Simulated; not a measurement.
# Collinear magnetic orders of CrPdO2, part 2 of 2

Wanted: the moments of CrPdO2 and the energy of each order that was tried.

Plane-wave spin-polarised DFT; first run at PBE with U = 3.5 eV on Cr d; each input names its own settings.

So far, largest site moment (μB): step 2 (order 1, typed as ferro +) 2.45; step 3 (run 2 (antiferro q=(0,1/2,1/2) +−)) 2.41; step 4 (run 3 (antiferro q=(0,0,1/2) +−)) 2.41.

In doubt: couplings from runs with rigid moments are approximate, which bears on exchange couplings and what follows from them.

### 5. Order 4, typed as antiferro q=(1/2,1/2,1/2) +−

Level of this step: PBE with U = 3.5 eV on Cr d; plane-wave spin-polarised DFT, collinear, PAW, self-consistent single point; PAW set soft_1.

The density is converged from the given moments; the state reached depends on that start.

To compare like with like, the orbital state of the lowest run so far is carried over.

The cell is doubled to 8 atoms to hold this order.

This run holds the same structure in another cell (a 6.255 → 12.510 Å, b 6.255 → 12.158 Å, c 12.510 → 12.158 Å, α 27.2 → 13.9°, β 27.2 → 13.6°, γ 27.2 → 13.6°).

Input file input.yaml:

```yaml
crystal:
  lattice:
    - [2.9441125802, 1.6997841906, 12.0387952794]
    - [0.0, 1.6997841906, 12.0387952794]
    - [1.4720562901, -0.8498920954, 12.0387952794]
  atoms:
    - { symbol: Cr, position: [0.75, 0.5, 0.5], spin: 3.0 }
    - { symbol: Cr, position: [0.25, 0.5, 0.5], spin: -3.0 }
    - { symbol: Pd, position: [0.0, 0.0, 0.0] }
    - { symbol: Pd, position: [0.5, 0.0, 0.0] }
    - { symbol: O, position: [0.555662955, 0.88867409, 0.88867409] }
    - { symbol: O, position: [0.055662955, 0.88867409, 0.88867409] }
    - { symbol: O, position: [0.944337045, 0.11132591, 0.11132591] }
    - { symbol: O, position: [0.444337045, 0.11132591, 0.11132591] }
magnetization:
  spin_polarized: true
kpoints:
  mp_grid: { grid: [5, 10, 10] }
hamiltonian:
  xc: pbe
  hubbard:
    occupation_matrices:
      a0_more:
        matrix:
          - [0.9788, 0.0, -0.0039, -0.0039, 0.0]
          - [0.0, 0.5748, 0.0, 0.0, -0.3059]
          - [-0.0039, 0.0, 0.578, -0.2996, 0.0]
          - [-0.0039, 0.0, -0.2996, 0.7563, 0.0]
          - [0.0, -0.3059, 0.0, 0.0, 0.7444]
      a0_less:
        matrix:
          - [0.0821, 0.0, 0.0003, -0.0022, 0.0]
          - [0.0, 0.1959, 0.0, 0.0, 0.0828]
          - [0.0003, 0.0, 0.1905, 0.0796, 0.0]
          - [-0.0022, 0.0, 0.0796, 0.1494, 0.0]
          - [0.0, 0.0828, 0.0, 0.0, 0.15]
    sites:
      - { site: 0, l: d, u_eff: 3.5, starting_ns: [{ spin: up, occupation_matrix: a0_more }, { spin: down, occupation_matrix: a0_less }] }
      - { site: 1, l: d, u_eff: 3.5, starting_ns: [{ spin: up, occupation_matrix: a0_less }, { spin: down, occupation_matrix: a0_more }] }
    projectors: ortho-atomic
  pseudopotentials: { kind: paw, paw: { folder: soft_1 } }
scf:
  occupations: { method: fermi_dirac, width: 0.05 }
  lower_state_search: "off"
checkpoint:
  write: ground.run
  compress: false
  write_wavefunctions: false
  write_every: 100000
```

Command:

```bash
dft run input.yaml --threads 4 --pin off --max-ram 8192MiB --backend cpu --events-out ev --progress --plain --runs-dir out
```

Numbers of over 12 decimals in the logs are rounded to 6 here.

What it wrote:

```text
[...]
Crystal: 8 atoms, lattice volume = 90.370 Å³
Basis set: ecut = 420 eV, 1757 PW (Γ), FFT grids on a1−a3, a2−a3, a3
Bands: 57, of which v1, the nominal top of the filled ones, is band 44 counted from 1 (43 counted from 0)
Symmetry: 4 space group operations
k-points: 141 of 500
[...]
Starting moments: Σ|m| = 6 μB on 2 of 8 sites
[...]
Free energy (F): -22967.791137 eV
[...]
Internal energy: -22967.768352 eV  (E = F + TS)
E sigma→0 (E₀):  -22967.779744 eV
Entropy (-TS):   -0.022784 eV (-2.848 meV/atom)
Fermi energy:    13.515415 eV
[...]
--- Specified on-site occupations, and those of the state reported ---
  electrons in the specified blocks: 8.8004 specified, 8.7996 found
[...]
Occupation matrices written to <dir>
[key lines of the parts left out:]
SCF converged after 15 iterations
Magnetization: 0.0000 μB (44.0000 up, 44.0000 down)
```

It took 17 s on 4 threads of Arm Neoverse V1, shared host; peak memory 1.2 GiB; 66 s of CPU time.

The run ends antiferromagnetic, with moments up to 2.44 μB, 0.588 meV an atom above the first run in free energy.

### 6. Order 5, typed as antiferro q=(0,1/2,1/2) +−

An open shell under U can end in several orbital states, so this order is run again from the occupation matrices of the lowest run so far.

input.yaml, the sections that differ from step 5:

```yaml
crystal:
  lattice:
    - [1.4720562901, 0.8498920953, 6.0193976397]
    - [-2.9441125802, 1.6997841906, 12.0387952794]
    - [-1.4720562901, -0.8498920954, 12.0387952794]
  atoms:
    - { symbol: Cr, position: [0.5, 0.0, 0.5], spin: 3.0 }
    - { symbol: Cr, position: [0.5, 0.5, 0.5], spin: -3.0 }
    - { symbol: Pd, position: [0.0, 0.0, 0.0] }
    - { symbol: Pd, position: [0.0, 0.5, 0.0] }
    - { symbol: O, position: [0.88867409, 0.0, 0.88867409] }
    - { symbol: O, position: [0.88867409, 0.5, 0.88867409] }
    - { symbol: O, position: [0.11132591, 0.0, 0.11132591] }
    - { symbol: O, position: [0.11132591, 0.5, 0.11132591] }
kpoints:
  mp_grid: { grid: [10, 5, 10] }
# magnetization, hamiltonian, scf, checkpoint: as in step 5
```

What it wrote:

```text
[...]
Crystal: 8 atoms, lattice volume = 90.370 Å³
Basis set: ecut = 420 eV, 1759 PW (Γ), FFT grids on a1, a2−a3, −2a1+a3
Bands: 57, of which v1, the nominal top of the filled ones, is band 44 counted from 1 (43 counted from 0)
Symmetry: 2 space group operations
k-points: 252 of 500
[...]
Starting moments: Σ|m| = 6 μB on 2 of 8 sites
[...]
Free energy (F): -22967.796015 eV
[...]
Internal energy: -22967.772653 eV  (E = F + TS)
E sigma→0 (E₀):  -22967.784334 eV
Entropy (-TS):   -0.023362 eV (-2.920 meV/atom)
Fermi energy:    13.538462 eV
[...]
--- Specified on-site occupations, and those of the state reported ---
  electrons in the specified blocks: 8.8004 specified, 8.7999 found
[...]
Occupation matrices written to <dir>
[key lines of the parts left out:]
SCF converged after 15 iterations
Magnetization: 0.0000 μB (44.0000 up, 44.0000 down)
```

Wall time 29 s (4 threads); peak memory 1.9 GiB; 1.9 min of CPU time.

The run ends antiferromagnetic, with moments up to 2.41 μB.

It ends on the same state as the earlier run of this order.

### 7. Run 6 (ferro +)

The same order again, its shells started from the orbital state of the lowest run.

Input file input.yaml:

```yaml
crystal:
  lattice:
    - [1.4720562901, 0.8498920953, 6.0193976397]
    - [-1.4720562901, 0.8498920953, 6.0193976397]
    - [0.0, -1.6997841907, 6.0193976397]
  atoms:
    - { symbol: Cr, position: [0.5, 0.5, 0.5], spin: 3.0 }
    - { symbol: Pd, position: [0.0, 0.0, 0.0] }
    - { symbol: O, position: [0.88867409, 0.88867409, 0.88867409] }
    - { symbol: O, position: [0.11132591, 0.11132591, 0.11132591] }
magnetization:
  spin_polarized: true
kpoints:
  mp_grid: { grid: [10, 10, 10] }
hamiltonian:
  xc: pbe
  hubbard:
    occupation_matrices:
      a0_more:
        matrix:
          - [0.9788, 0.0, -0.0039, -0.0039, 0.0]
          - [0.0, 0.5748, 0.0, 0.0, -0.3059]
          - [-0.0039, 0.0, 0.578, -0.2996, 0.0]
          - [-0.0039, 0.0, -0.2996, 0.7563, 0.0]
          - [0.0, -0.3059, 0.0, 0.0, 0.7444]
      a0_less:
        matrix:
          - [0.0821, 0.0, 0.0003, -0.0022, 0.0]
          - [0.0, 0.1959, 0.0, 0.0, 0.0828]
          - [0.0003, 0.0, 0.1905, 0.0796, 0.0]
          - [-0.0022, 0.0, 0.0796, 0.1494, 0.0]
          - [0.0, 0.0828, 0.0, 0.0, 0.15]
    sites:
      - { site: 0, l: d, u_eff: 3.5, starting_ns: [{ spin: up, occupation_matrix: a0_more }, { spin: down, occupation_matrix: a0_less }] }
    projectors: ortho-atomic
  pseudopotentials: { kind: paw, paw: { folder: soft_1 } }
scf:
  occupations: { method: fermi_dirac, width: 0.05 }
  lower_state_search: "off"
checkpoint:
  write: ground.run
  compress: false
  write_wavefunctions: false
  write_every: 100000
```

What it wrote:

```text
[...]
Crystal: 4 atoms, lattice volume = 45.185 Å³
Basis set: ecut = 420 eV, 885 PW (Γ), FFT grids on a1−a3, a2−a3, a3
Bands: 29, of which v1, the nominal top of the filled ones, is band 22 counted from 1 (21 counted from 0)
Symmetry: 4 space group operations
k-points: 282 of 1000
[...]
Starting moments: Σ|m| = 3 μB on 1 of 4 sites
[...]
Free energy (F): -11483.897918 eV
[...]
Internal energy: -11483.889000 eV  (E = F + TS)
E sigma→0 (E₀):  -11483.893459 eV
Entropy (-TS):   -0.008918 eV (-2.230 meV/atom)
Fermi energy:    13.530699 eV
[...]
--- Specified on-site occupations, and those of the state reported ---
  electrons in the specified blocks: 4.4002 specified, 4.4024 found
[...]
Occupation matrices written to <dir>
[key lines of the parts left out:]
SCF converged after 18 iterations
Magnetization: 2.8659 μB (23.4329 up, 20.5671 down)
```

Run time: 17 s. Hardware: 4 threads; peak memory 0.81 GiB; 67 s of CPU time.

The run ends ferromagnetic, with moments up to 2.45 μB.

It ends on the same state as the earlier run of this order.

### 8. Energies of the orders

Lowest of the starts tried; no proof of the ground state. Ranking, by row:

| typed order | final state | order kept | energy over the lowest (meV an atom) | energy (meV a magnetic atom) | largest moment (μB) | net moment (μB a cell) | atoms |
| --- | --- | --- | --- | --- | --- | --- | --- |
| antiferro q=(0,0,1/2) +- | antiferromagnetic | yes | 0 | 0 | 2.411 | 0 | 8 |
| antiferro q=(0,1/2,1/2) +- | antiferromagnetic | yes | 0.462 | 1.849 | 2.414 | 0 | 8 |
| ferro + | ferromagnetic | yes | 0.485 | 1.938 | 2.446 | 2.866 | 4 |
| antiferro q=(1/2,1/2,1/2) +- | antiferromagnetic | yes | 1.072 | 4.288 | 2.442 | 0 | 8 |

### 9. Do the couplings give these energies?

Couplings from a run on the lowest state (rigid moments), the nearest shells, then any above a tenth of the largest J:

| pair | distance (Å) | mean J (meV) | range within the shell (meV) |
| --- | --- | --- | --- |
| Cr–Cr | 2.94 | 0.123 | 0.31 |
| Cr–Cr | 5.10 | -0.0115 | 0.023 |
| Cr–Cr | 5.89 | -0.0849 | 0 |
| Cr–Cr | 6.25 | 0.125 | 0 |
| Cr–Cr | 6.91 | -0.113 | 0.022 |
| Cr–Cr | 7.51 | 0.0249 | 0.0067 |
| Cr–Cr | 7.79 | 0.0231 | 0.0087 |
| Cr–Cr | 8.59 | -0.0194 | 0 |

With E = −Σ J e·e over ordered pairs, summed pair by pair out to 11.78 Å, the orders cost (meV a magnetic atom):

| typed order | self-consistent | from the couplings |
| --- | --- | --- |
| antiferro q=(0,0,1/2) +- | 0.0 | 0.0 |
| antiferro q=(0,1/2,1/2) +- | 1.8 | 3.1 |
| ferro + | 1.9 | 0.1 |
| antiferro q=(1/2,1/2,1/2) +- | 4.3 | 0.7 |

### 10. Outcome

```json
{
  "lowest state found": "antiferromagnetic (typed antiferro q=(0,0,1/2) +−)",
  "largest site moment in that state": "2.41 μB",
  "net moment a cell in that state": "0 μB",
  "next state": "antiferromagnetic, 1.85 meV a magnetic atom higher"
}
```

Of the runs that finished, the antiferromagnetic state from the start «antiferro q=(0,0,1/2) +−» lies lowest, with moments up to 2.41 μB, 1.8 meV a magnetic atom below the next, another antiferromagnetic state. The two lowest states lie so close that the mesh, the functional or spin–orbit coupling could swap them. The moments on Cr change by no more than 2 % between the orders, so they keep their size. A coupling run on the lowest state with moments reads a negative rotation (-1.7 meV a cell at q = (0.00, 0.00, 0.00) of its cell, a point of a coarse mesh), so another order, collinear or not, may lie lower; for orders in the ranking the self-consistent energies outweigh this reading. The couplings rank the orders otherwise than the self-consistent runs; why was not tested.

What this leaves open: Only free energies at a smearing of 0.05 eV are compared; with states at the Fermi level the differences shift at zero width. Only 4 distinct end states were reached, which is no proof of the ground state: further patterns and wavevectors are not in the ranking. Computed site moments are spin alone, inside a sphere; measured ones hold the orbital part as well. The cell is a computed entry of a database, at its computed volume; whether it is the phase that this substance takes at low temperature was not checked, so the results belong to this structure alone. The program's own search for lower states was off in the run that this rests on. This state has no gap, for one spin at least. Whether the real crystal is a metal was not checked: correlation or a distortion that this level or cell lacks can open a gap in such compounds, and a U can create order in a metal.

Comparison with the measured values:

```
        quantity  measured  PBE with U = 3.5 eV on Cr d
moment (Cr) (μB)       2.2                2.41 (+9.6 %)
```

Measured values from arxiv:1403.2804 (2014).

**Verdict.** The moment is off by +9.6 %. No cell relaxation is part of this session.

[Logs and program files are shortened in this print: banners, set-up blocks, solver, clock and traceback lines can be left out without a mark of their own.]

[Logs are printed without paths, hosts, clocks, repeated set-up lines and the standing remarks that a program may print on its own settings, such as how far it seeks lower states.]

[Hosts, paths, dates, database ids (printed as entryN), source tags and the programs' standing remarks are cut or masked in the printed files.]

[Where a cell is said to come from a database of computed structures, the database is the Materials Project.]
